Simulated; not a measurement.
# The vacancy V_S (site 1) in SrAl2S4 (Cccm) at charge +1

Wanted: the geometry of V_S (site 1) at charge +1 in SrAl2S4 (Cccm), and the states that it brings. We take a cell of 56 host atoms with 1 S taken out.

Method: plane-wave PAW DFT, PBEsol; relaxation and single points of a defect supercell at fixed charge in a uniform background.

**1. Starting point**

The cell holds 55 atoms: 8 Sr, 16 Al and 31 S. Its edges and angles: a = 14.695 Å, b = 11.978 Å, c = 11.937 Å, α = 75.8°, β = 52.2°, γ = 52.0°. It derives from SrAl2S4 (space group Cccm). Nearest the centre at fractional (0.324, 0.676, 0.591): Al13 at 2.25 Å, Al10 at 2.29 Å, Sr2 at 3.07 Å, Sr6 at 3.07 Å, S29 at 3.27 Å, S28 at 3.42 Å, S30 at 3.63 Å, Al12 at 3.71 Å. The cell carries charge +1.

The host's dielectric constants go in as inputs: (5.15, 4.65, 4.64) for the electrons alone, (9.32, 8.46, 7.92) with the ions, computed on the host (DFPT, PBEsol).

The cell's shortest repeat is 11.8 Å.

Spin is on, and the cell's moment is fixed at 1 μB.

**2. Relaxing the atoms, PBEsol**

Each atom starts 0.05 Å or so off its site in a random direction: a symmetric start keeps its symmetry, and would miss off-centre moves and Jahn–Teller distortions. Forces are taken at the zone centre alone. The cell holds 1 electron fewer than the neutral one, with a uniform background that keeps it neutral on the whole. The electron count is odd, so at least one spin is unpaired; this run locks the moment at 1 μB.

File qp1_M1.relax/input.yaml:

```yaml
crystal:
  lattice:
    - [0.0, 10.36681639, 10.41477586]
    - [5.91708552, 0.0, 10.41477586]
    - [5.91708552, 10.36681639, 0.0]
  atoms:
    - { symbol: Sr, position: [0.375, 0.875, 0.125] }
    - { symbol: Sr, position: [0.375, 0.875, 0.625] }
    - { symbol: Sr, position: [0.875, 0.375, 0.125] }
    - { symbol: Sr, position: [0.875, 0.375, 0.625] }
    - { symbol: Sr, position: [0.125, 0.625, 0.375] }
    - { symbol: Sr, position: [0.125, 0.625, 0.875] }
    - { symbol: Sr, position: [0.625, 0.125, 0.375] }
    - { symbol: Sr, position: [0.625, 0.125, 0.875] }
    - { symbol: Al, position: [0.11860937, 0.88139063, 0.11981373] }
    - { symbol: Al, position: [0.11860937, 0.88139063, 0.61981373] }
    - { symbol: Al, position: [0.61860937, 0.38139063, 0.11981373] }
    - { symbol: Al, position: [0.61860937, 0.38139063, 0.61981373] }
    - { symbol: Al, position: [0.38139063, 0.61860937, 0.38018627] }
    - { symbol: Al, position: [0.38139063, 0.61860937, 0.88018627] }
    - { symbol: Al, position: [0.88139063, 0.11860937, 0.38018627] }
    - { symbol: Al, position: [0.88139063, 0.11860937, 0.88018627] }
    - { symbol: Al, position: [0.36981373, 0.13018627, 0.36860937] }
    - { symbol: Al, position: [0.36981373, 0.13018627, 0.86860937] }
    - { symbol: Al, position: [0.86981373, 0.63018627, 0.36860937] }
    - { symbol: Al, position: [0.86981373, 0.63018627, 0.86860937] }
    - { symbol: Al, position: [0.13018627, 0.36981373, 0.13139063] }
    - { symbol: Al, position: [0.13018627, 0.36981373, 0.63139063] }
    - { symbol: Al, position: [0.63018627, 0.86981373, 0.13139063] }
    - { symbol: Al, position: [0.63018627, 0.86981373, 0.63139063] }
    - { symbol: S, position: [0.32363618, 0.67636382, 0.09106715] }
    - { symbol: S, position: [0.32363618, 0.67636382, 0.59106715] }
    - { symbol: S, position: [0.82363618, 0.17636382, 0.09106715] }
    - { symbol: S, position: [0.82363618, 0.17636382, 0.59106715] }
    - { symbol: S, position: [0.17636382, 0.82363618, 0.40893285] }
    - { symbol: S, position: [0.17636382, 0.82363618, 0.90893285] }
    - { symbol: S, position: [0.67636382, 0.32363618, 0.40893285] }
    - { symbol: S, position: [0.67636382, 0.32363618, 0.90893285] }
    - { symbol: S, position: [0.34106715, 0.15893285, 0.07363618] }
    - { symbol: S, position: [0.34106715, 0.15893285, 0.57363618] }
    - { symbol: S, position: [0.84106715, 0.65893285, 0.07363618] }
    - { symbol: S, position: [0.84106715, 0.65893285, 0.57363618] }
    - { symbol: S, position: [0.15893285, 0.34106715, 0.42636382] }
    - { symbol: S, position: [0.15893285, 0.34106715, 0.92636382] }
    - { symbol: S, position: [0.65893285, 0.84106715, 0.42636382] }
    - { symbol: S, position: [0.65893285, 0.84106715, 0.92636382] }
    - { symbol: S, position: [0.41743095, 0.91743095, 0.33256905] }
    - { symbol: S, position: [0.41743095, 0.91743095, 0.83256905] }
    - { symbol: S, position: [0.91743095, 0.41743095, 0.33256905] }
    - { symbol: S, position: [0.91743095, 0.41743095, 0.83256905] }
    - { symbol: S, position: [0.08256905, 0.08256905, 0.16743095] }
    - { symbol: S, position: [0.08256905, 0.08256905, 0.66743095] }
    - { symbol: S, position: [0.58256905, 0.58256905, 0.16743095] }
    - { symbol: S, position: [0.58256905, 0.58256905, 0.66743095] }
    - { symbol: S, position: [0.08256905, 0.58256905, 0.16743095] }
    - { symbol: S, position: [0.08256905, 0.58256905, 0.66743095] }
    - { symbol: S, position: [0.58256905, 0.08256905, 0.16743095] }
    - { symbol: S, position: [0.58256905, 0.08256905, 0.66743095] }
    - { symbol: S, position: [0.41743095, 0.41743095, 0.33256905] }
    - { symbol: S, position: [0.41743095, 0.41743095, 0.83256905] }
    - { symbol: S, position: [0.91743095, 0.91743095, 0.33256905] }
    - { symbol: S, position: [0.91743095, 0.91743095, 0.83256905] }
  supercell: [1, 1, 1]
  defects: [{ vacancy: 25 }]
total_charge: 1
basis:
  ecutwfc: 420
  xc_grid: 2
hamiltonian:
  xc: pbesol
kpoints:
  mp_grid: { grid: [1, 1, 1] }
magnetization:
  spin_polarized: true
  initial_magnetization: 1
  spin_locking: { lock_magnetization: hard }
scf:
  occupations: { method: fixed }
  max_iter: 100
output:
  forces: true
  charged_corrections: { epsilon: [5.15, 4.65, 4.64], static_epsilon: [9.32, 8.46, 7.92] }
relax:
  f_tol: 0.02
  max_steps: 80
  random_displacement: { amplitude: 0.05, seed: 5742 }
checkpoint:
  write: "../qp1_M1.relax.run"
  compress: false
  write_wavefunctions: true
  write_every: 100000
```

Launch:

```console
> dft run input.yaml --threads 4 --pin off --max-ram 6594MiB --backend cpu --events-out ev --progress --plain --runs-dir out
```

Numbers of over 12 decimals in the logs are rounded to 6 here.

The log of the run:

```text
[... repeated set-up lines and file paths are left out, and long positions are rounded to six places ...]
Engine: dft, x86_64-unknown-linux-gnu
Pseudopotentials: kind: paw
Pseudopotential: Sr, paw, valence charge 10, recommended cutoff 420 eV (normal), Sr.paw
Pseudopotential: Al, paw, valence charge 3, recommended cutoff 420 eV (normal), Al.paw
Pseudopotential: S, paw, valence charge 6, recommended cutoff 420 eV (normal), S.paw
Functional definition: PBEsol
  exchange = pbesol_x
  correlation = pbesol_c
Crystal: 55 atoms, lattice volume = 1277.713 Å³
Basis set: ecut = 420 eV, 24919 PW (Γ), exchange–correlation on 200×162×160 points (8 copies of the dense FFT grid, shifted against one another)
Bands: 212, of which v1, the nominal top of the filled ones, is band 157 counted from 1 (156 counted from 0)
Symmetry: 1 space group operations
k-points: 1
Non-local potential: Sr, projectors of the file, l = 0: 3, l = 1: 2, l = 2: 2
Non-local potential: Al, projectors of the file, l = 0: 2, l = 1: 2, l = 2: 1
Non-local potential: S, projectors of the file, l = 0: 2, l = 1: 2, l = 2: 2
PAW form: soft (Blöchl's): semilocal exchange-correlation on the pseudo side does not see the compensation charge
PAW frozen core: Sr, regenerated for the run's functional, and the local potential with it (the file was generated under x = pbe(κ = 0.804, μ = 0.219515), c = pbe(β = 0.066725))
PAW frozen core: Al, regenerated for the run's functional, and the local potential with it (the file was generated under x = pbe(κ = 0.804, μ = 0.219515), c = pbe(β = 0.066725))
PAW frozen core: S, regenerated for the run's functional, and the local potential with it (the file was generated under x = pbe(κ = 0.804, μ = 0.219515), c = pbe(β = 0.066725))
PAW one-centre angular grid: Sr, 110 points (default); XC on 64 Gauss nodes
PAW one-centre angular grid: Al, 110 points (default); XC on 64 Gauss nodes
PAW one-centre angular grid: S, 110 points (default); XC on 64 Gauss nodes
Initial density: superposition of atomic densities (chi_scale 0.1, normalization cell, long waves kept (reshape's long-wave potential 0.11 eV rms))
Starting moments: Σ|m| = 1 μB on 55 of 55 sites
Initial wavefunctions: pseudopotential atomic-orbital guess
Functional: x = pbesol(κ = 0.804, μ = 0.123457), c = pbesol(β = 0.046)
SCF iter   1: F=—  HF=-63857.684627 eV  |F-HF|=—  |Δ(HF+E_count)|=         —  Δρ=1.91e-2 (↑1.86e-2 ↓1.91e-2)  dr2=3.13e1  dr2_m=4.30e-2  M=1.000 μB ∫|m|=1.015 μB  β_m=0.30  ethr=3.10e-3  ⟨swp⟩=10.0  Hψ=1982  notcnv=0  defer=102
preconditioner: auto → Resta (q_TF=auto, 2.158 Å⁻¹)  ε∞=3.9  [insulator: Δε(μ)=1.245 eV  Ē_g=9.560 eV  n_scr=192 (ndim 8)  ℏωp=16.4 eV  f_vac=0.000  ε∞_Penn≈3.9]
spin=Collinear: Resta preconditioning applied to the charge; magnetization (m = ρ↑ − ρ↓) channel mixes plain (no charge-response kernel on spin).
SCF iter   2: F=—  HF=-63851.713316 eV  |F-HF|=—  |Δ(HF+E_count)|=    5.97e0  Δρ=1.36e-2 (↑1.32e-2 ↓1.36e-2)  dr2=1.62e1  dr2_m=2.48e-2  M=1.000 μB ∫|m|=1.017 μB  β_m=0.65  ethr=3.10e-3  ⟨swp⟩=4.5  Hψ=761  notcnv=0  defer=102
SCF iter   3: F=—  HF=-63845.677013 eV  |F-HF|=—  |Δ(HF+E_count)|=    6.04e0  Δρ=2.27e-3 (↑2.27e-3 ↓2.26e-3)  dr2=3.05e-1  dr2_m=5.47e-4  M=1.000 μB ∫|m|=1.048 μB  β_m=0.82  ethr=3.10e-3  ⟨swp⟩=5.0  Hψ=684  notcnv=0  defer=104
SCF iter   4: F=—  HF=-63845.733264 eV  |F-HF|=—  |Δ(HF+E_count)|=   5.63e-2  Δρ=5.69e-4 (↑5.69e-4 ↓5.45e-4)  dr2=2.86e-2  dr2_m=3.80e-5  M=1.000 μB ∫|m|=1.059 μB  β_m=0.86  ethr=9.74e-5  ⟨swp⟩=4.5  Hψ=777  notcnv=0  defer=107
SCF iter   5: F=—  HF=-63845.748194 eV  |F-HF|=—  |Δ(HF+E_count)|=   1.49e-2  Δρ=1.82e-4 (↑1.82e-4 ↓1.80e-4)  dr2=4.40e-3  dr2_m=3.42e-6  M=1.000 μB ∫|m|=1.056 μB  β_m=0.93  ethr=9.13e-6  ⟨swp⟩=3.5  Hψ=535  notcnv=0  defer=107
SCF iter   6: F=—  HF=-63845.756431 eV  |F-HF|=—  |Δ(HF+E_count)|=   8.24e-3  Δρ=6.90e-5 (↑6.83e-5 ↓6.90e-5)  dr2=6.63e-4  dr2_m=4.48e-7  M=1.000 μB ∫|m|=1.055 μB  β_m=0.96  ethr=1.41e-6  ⟨swp⟩=2.5  Hψ=616  notcnv=0  defer=107
SCF iter   7: F=—  HF=-63845.757833 eV  |F-HF|=—  |Δ(HF+E_count)|=   1.40e-3  Δρ=2.29e-5 (↑2.29e-5 ↓2.28e-5)  dr2=5.55e-5  dr2_m=1.14e-7  M=1.000 μB ∫|m|=1.055 μB  β_m=0.98  ethr=2.12e-7  ⟨swp⟩=2.5  Hψ=628  notcnv=0  defer=107
SCF iter   8: F=—  HF=-63845.757960 eV  |F-HF|=—  |Δ(HF+E_count)|=   1.27e-4  Δρ=9.93e-6 (↑9.48e-6 ↓9.93e-6)  dr2=9.94e-6  dr2_m=9.60e-9  M=1.000 μB ∫|m|=1.055 μB  β_m=0.92  ethr=3.19e-9  ⟨swp⟩=5.0  Hψ=1441  notcnv=0
SCF iter   9: F=-63845.757967 eV  HF=-63845.757967 eV  |F-HF|=4.47e-7  |Δ(HF+E_count)|=   6.25e-6  Δρ=2.37e-6 (↑2.28e-6 ↓2.37e-6)  dr2=4.76e-7  dr2_m=1.78e-9  M=1.000 μB ∫|m|=1.055 μB  ethr=3.17e-9  ⟨swp⟩=2.0  Hψ=1290  notcnv=0
SCF 1 converged in 9 iterations: F = -63845.757967 eV  dr2 = 4.76e-7
  greatest PAW one-centre occupation: 0.986 electrons in one spin orbital (limit 2), on the Sr atom at site 3 (counted from 0), in its partial waves of l = 0
relax step   1: F+E_penalty+E_count = -63845.75796712 eV  Δ(F+E_penalty+E_count) = +0.000e0 eV  max|allowed force component| = 9.447e-1 eV/Å  Δτ_max = 0.0000 Å  (9 SCF iters, dr2 threshold 1.00e-5 eV, accepted)
[... the SCF cycles and remarks between the steps are left out from here to the last step ...]
relax step   2: F+E_penalty+E_count = -63846.53831697 eV  Δ(F+E_penalty+E_count) = -7.803e-1 eV  max|allowed force component| = 3.783e-1 eV/Å  Δτ_max = 0.1949 Å  (6 SCF iters, dr2 threshold 5.58e-5 eV, accepted)
relax step   3: F+E_penalty+E_count = -63846.57007123 eV  Δ(F+E_penalty+E_count) = -3.175e-2 eV  max|allowed force component| = 2.108e-1 eV/Å  Δτ_max = 0.2000 Å  (7 SCF iters, dr2 threshold 8.94e-6 eV, accepted)
relax step   4: F+E_penalty+E_count = -63846.69426855 eV  Δ(F+E_penalty+E_count) = -1.242e-1 eV  max|allowed force component| = 7.798e-2 eV/Å  Δτ_max = 0.0892 Å  (6 SCF iters, dr2 threshold 7.13e-6 eV, accepted)
relax step   5: F+E_penalty+E_count = -63846.70027770 eV  Δ(F+E_penalty+E_count) = -6.009e-3 eV  max|allowed force component| = 3.480e-2 eV/Å  Δτ_max = 0.0360 Å  (6 SCF iters, dr2 threshold 8.32e-7 eV, accepted)
relax step   6: F+E_penalty+E_count = -63846.70116563 eV  Δ(F+E_penalty+E_count) = -8.879e-4 eV  max|allowed force component| = 6.195e-2 eV/Å  Δτ_max = 0.0566 Å  (7 SCF iters, accepted)
relax step   7: F+E_penalty+E_count = -63846.70246399 eV  Δ(F+E_penalty+E_count) = -1.298e-3 eV  max|allowed force component| = 1.819e-2 eV/Å  Δτ_max = 0.0185 Å  (6 SCF iters, dr2 threshold 7.64e-7 eV, accepted)
relax step   8: F+E_penalty+E_count = -63846.70246400 eV  Δ(F+E_penalty+E_count) = -9.546e-9 eV  max|allowed force component| = 1.819e-2 eV/Å  Δτ_max = 0.0000 Å  (2 SCF iters, accepted)
relax step   9: F+E_penalty+E_count = -63846.70332807 eV  Δ(F+E_penalty+E_count) = -8.641e-4 eV  max|allowed force component| = 3.302e-2 eV/Å  Δτ_max = 0.0248 Å  (7 SCF iters, accepted)
relax step  10: F+E_penalty+E_count = -63846.71731853 eV  Δ(F+E_penalty+E_count) = -1.399e-2 eV  max|allowed force component| = 2.602e-1 eV/Å  Δτ_max = 0.1952 Å  (8 SCF iters, dr2 threshold 1.09e-6 eV, accepted)
relax step  11: F+E_penalty+E_count = -63846.77330778 eV  Δ(F+E_penalty+E_count) = -5.599e-2 eV  max|allowed force component| = 4.028e-1 eV/Å  Δτ_max = 0.1948 Å  (5 SCF iters, dr2 threshold 6.77e-5 eV, accepted)
relax step  12: F+E_penalty+E_count = -63846.85686855 eV  Δ(F+E_penalty+E_count) = -8.356e-2 eV  max|allowed force component| = 3.375e-1 eV/Å  Δτ_max = 0.1967 Å  (5 SCF iters, dr2 threshold 1.00e-4 eV, accepted)
relax step  13: F+E_penalty+E_count = -63846.89328323 eV  Δ(F+E_penalty+E_count) = -3.641e-2 eV  max|allowed force component| = 3.884e-1 eV/Å  Δτ_max = 0.1939 Å  (5 SCF iters, dr2 threshold 8.00e-5 eV, accepted)
relax step  14: F+E_penalty+E_count = -63846.90505512 eV  Δ(F+E_penalty+E_count) = -1.177e-2 eV  max|allowed force component| = 1.308e-1 eV/Å  Δτ_max = 0.0571 Å  (4 SCF iters, dr2 threshold 1.00e-4 eV, accepted)
relax step  15: F+E_penalty+E_count = -63846.90940290 eV  Δ(F+E_penalty+E_count) = -4.348e-3 eV  max|allowed force component| = 3.087e-2 eV/Å  Δτ_max = 0.0218 Å  (5 SCF iters, dr2 threshold 1.94e-6 eV, accepted)
SCF iter   1: F=—  HF=-63846.908980 eV  |F-HF|=—  |Δ(HF+E_count)|=         —  Δρ=1.07e-4 (↑1.05e-4 ↓1.07e-4)  dr2=8.62e-4  dr2_m=1.59e-6  M=1.000 μB ∫|m|=1.045 μB  β_m=0.30  ethr=1.24e-6  ⟨swp⟩=6.0  Hψ=1272  notcnv=0  defer=107
SCF iter   2: F=—  HF=-63846.908851 eV  |F-HF|=—  |Δ(HF+E_count)|=   1.30e-4  Δρ=7.25e-5 (↑7.17e-5 ↓7.25e-5)  dr2=3.53e-4  dr2_m=8.88e-7  M=1.000 μB ∫|m|=1.045 μB  β_m=0.57  ethr=2.75e-7  ⟨swp⟩=1.0  Hψ=440  notcnv=0  defer=107
SCF iter   3: F=—  HF=-63846.908755 eV  |F-HF|=—  |Δ(HF+E_count)|=   9.62e-5  Δρ=1.47e-5 (↑1.47e-5 ↓1.46e-5)  dr2=9.95e-6  dr2_m=5.43e-8  M=1.000 μB ∫|m|=1.045 μB  β_m=0.69  ethr=1.13e-7  ⟨swp⟩=2.0  Hψ=617  notcnv=0  defer=106
SCF iter   4: F=—  HF=-63846.909914 eV  |F-HF|=—  |Δ(HF+E_count)|=   1.16e-3  Δρ=3.14e-6 (↑3.14e-6 ↓3.03e-6)  dr2=6.50e-7  dr2_m=2.28e-9  M=1.000 μB ∫|m|=1.045 μB  β_m=0.73  ethr=3.18e-9  ⟨swp⟩=2.0  Hψ=488  notcnv=0  defer=102
SCF iter   5: F=-63846.909915 eV  HF=-63846.909915 eV  |F-HF|=8.88e-8  |Δ(HF+E_count)|=   3.60e-7  Δρ=1.05e-6 (↑1.05e-6 ↓1.02e-6)  dr2=7.20e-8  dr2_m=1.88e-10  M=1.000 μB ∫|m|=1.045 μB  ethr=3.19e-11  ⟨swp⟩=4.5  Hψ=1356  notcnv=0
SCF 16 converged in 5 iterations: F = -63846.909915 eV  dr2 = 7.20e-8
relax step  16: F+E_penalty+E_count = -63846.90991485 eV  Δ(F+E_penalty+E_count) = -5.120e-4 eV  max|allowed force component| = 7.396e-3 eV/Å  Δτ_max = 0.0064 Å  (5 SCF iters, accepted)
NSCF: frozen V_eff on 1 k-points
the band table was solved once a step of the walk had ended and its energy, with any forces and stress, was formed, with the checks that follow a solve (2367 applications of the Hamiltonian). They found nothing against the state; [...]
SCF converged after 5 iterations
Magnetization: 1.0000 μB (157.0000 up, 156.0000 down)
Absolute magnetization: 1.0470 μB (∫|ρ↑−ρ↓|, with the PAW one-centre terms)
Spin contamination: 0.0023 ħ² per cell (⟨S²⟩ above its minimum at these occupations)
Per-site moments (μB) at R_I (Å): [(0.000725108, 1.256549), (0.00455669, 1.235898), (0.000307491, 1.261717), [... 52 left out ...]
Free energy (F): -63846.909915 eV
Harris-Foulkes:  -63846.909915 eV  (|F-HF|=8.88e-8)
Internal energy: -63846.909915 eV  (E = F + TS)
E sigma→0 (E₀):  -63846.909915 eV
Fermi energy:    5.616256 (↑ 5.616256, ↓ 4.334790) eV
--- Per-component energies (eV) ---
  E_band       = -1025.255258
  E_kinetic    = 5661.075374
  E_local      = -10491.322379  (includes V_loc(G=0)·N_el)
  E_nonlocal   = 2671.485076
  E_hartree    = 3080.349551
  E_xc         = -4993.797616
  E_vxc        = -4480.657503  (∫ρ·V_xc dr)
  E_paw        = -46542.433400  (= ΣΔE_a)
  E_vpaw       = -546.535341  (= ΣTr[D̂ρ^β])
  E_aug_tail   = -0.000001  (compensation charges beyond the density's cutoff)
  E_ewald      = -13235.567951
  E_core_change = 3.301432  (= ΣΔE_core)
  E_smearing   = -0.000000  (= −TS)
  E_closure    = 0.000000  (closes the sum)
  E_deformation_potential = 12.107045  (in the stress; not in F)
  Σ components = -63846.909915   (vs F -63846.909915, Δ=0.00e0)
--- Forces (eV/Å), atoms counted from 1 ---
  atom   1  Sr     0.00312026     0.00027006     0.00203406
  atom   2  Sr     0.00088862    -0.00084263     0.00323220
  [... 3 atoms left out ...]
  atom   6  Sr     0.00127591    -0.00032996    -0.00356109
  [... 3 atoms left out ...]
  atom  10  Al    -0.00219360    -0.00181342     0.00178740
  [... 1 atom left out ...]
  atom  12  Al    -0.00420317    -0.00269289    -0.00090274
  atom  13  Al     0.00185700     0.00105153     0.00020447
  [... 14 atoms left out ...]
  atom  28  S      0.00043555    -0.00059266    -0.00172202
  atom  29  S      0.00192737    -0.00003442    -0.00025302
  atom  30  S     -0.00453891    -0.00119586    -0.00008308
  [... 14 atoms left out ...]
  atom  45  S      0.00443587    -0.00164068     0.00103833
  [... 9 atoms left out ...]
  atom  55  S      0.00168533    -0.00283209    -0.00122259
  max |Σ_I F_I| component: 1.75e-5 eV/Å
--- Charged-cell corrections in eV (Makov–Payne, q = +1.000 e, ε = [9.320, 8.460, 7.920]) ---
  F (periodic)     = -63846.909915  (uncorrected; the corrections below are reported, never added to it)
  E_corr1          = +0.223219  (monopole, q²α_M/2ε̄L, of the cell on which ε is isotropic)
  F Makov-Payne    = -63846.686696  (F + E_corr1; no measured alignment; for a localised charge, not one spread in a band: unchecked)
  no potential alignment in this run, which stands beside a crystal: run the host's input off dft write-host-input, and read the two finished runs by dft place-levels (neither reads a slab, a wire or a sheet, whose cell leaves a vacuum)
--- Band table (eV) ---
  k-point 0 ↑: bands = ["-29.4239", "-29.4236", "-29.1454", "-29.1452", [... 204 left out ...] "10.4410", "10.5089", "10.5315", "10.5525"]
  k-point 0 ↓: bands = ["-29.4206", "-29.4202", "-29.1451", "-29.1449", [... 204 left out ...] "10.4515", "10.5185", "10.5609", "10.5762"]
--- Relaxed structure (16 steps of the walk, 16 accepted, 0 SCFs on fresh bases) ---
  F+E_penalty+E_count = -63846.90991485 eV   max|allowed force component| = 7.396e-3 eV/Å
  atoms:
    - { symbol: Sr, position: [0.381255, 0.868179, 0.121476] }
    - { symbol: Sr, position: [0.374216, 0.880779, 0.625235] }
    [... 3 atoms left out ...]
    - { symbol: Sr, position: [0.119285, 0.625726, 0.880179] }
    [... 3 atoms left out ...]
    - { symbol: Al, position: [0.028311, 0.971607, 0.611007] }
    [... 1 atom left out ...]
    - { symbol: Al, position: [0.623361, 0.376670, 0.619468] }
    - { symbol: Al, position: [0.383232, 0.616758, 0.398667] }
    [... 14 atoms left out ...]
    - { symbol: S, position: [0.185167, 0.814840, 0.405456] }
    - { symbol: S, position: [0.184403, 0.815590, 0.896498] }
    - { symbol: S, position: [0.684680, 0.315328, 0.409902] }
    [... 14 atoms left out ...]
    - { symbol: S, position: [0.073968, 0.089490, 0.665728] }
    [... 9 atoms left out ...]
    - { symbol: S, position: [0.910411, 0.926040, 0.829322] }
```

It took 56 s on 4 threads of AMD EPYC 9R45, shared host; peak memory 2 GiB; 3.5 min of CPU time.

Relaxation path:

| step | energy less that of the first step (eV) | largest force component (eV/Å) |
| --- | --- | --- |
| 1 | 0.0000 | 0.9447 |
| 2 | -0.7804 | 0.3783 |
| 3 | -0.8121 | 0.2108 |
| 4 | -0.9363 | 0.0780 |
| 5 | -0.9423 | 0.0348 |
| 6 | -0.9432 | 0.0619 |
| 7 | -0.9445 | 0.0182 |
| 8 | -0.9445 | 0.0182 |
| 9 | -0.9454 | 0.0330 |
| 10 | -0.9594 | 0.2602 |
| 11 | -1.0153 | 0.4028 |
| 12 | -1.0989 | 0.3375 |
| 13 | -1.1353 | 0.3884 |
| 14 | -1.1471 | 0.1308 |
| 15 | -1.1514 | 0.0309 |
| 16 | -1.1519 | 0.0074 |

The atoms that moved most (Å, from the sites as typed, ahead of the random displacement, the mean shift of all atoms taken out):

```csv
atom,dx,dy,dz,length
Al10,0.480,-1.028,-0.001,1.135
Al13,0.096,0.210,0.000,0.231
S27,-0.153,0.089,0.000,0.177
Al15,-0.135,0.005,0.000,0.135
S29,-0.123,-0.047,0.000,0.132
Sr4,0.101,0.026,0.074,0.128
Sr8,0.101,0.026,-0.074,0.127
S45,0.029,-0.108,-0.017,0.113
```

The largest force component ends at 0.0074 eV/Å, within the tolerance of 0.02 eV/Å. The energy fell by 1.15 eV, counted from the randomly displaced start.

The atoms nearest to the centre after the run:

```
atom  distance (Å)
Al13         2.030
 Sr6         3.133
 Sr2         3.133
 S29         3.145
 S28         3.371
Al10         3.410
 S30         3.711
Al12         3.761
 S45         3.811
 S55         3.811
 S46         3.820
 S52         3.820
```

(Part 1 of 2 ends here.)

[Logs are printed without paths, hosts, clocks, repeated set-up lines and the standing remarks that a program may print on its own settings, such as how far it seeks lower states.]

[Hosts, paths, dates, database ids (printed as entryN), source tags and the programs' standing remarks are cut or masked in the printed files.]

[A defect's name tells the site on which it was built; relaxed atoms can leave that site.]

[For some hosts the program warned that the k-mesh of the response run may be too coarse for force constants and the static dielectric constant; such warnings are not shown here.]
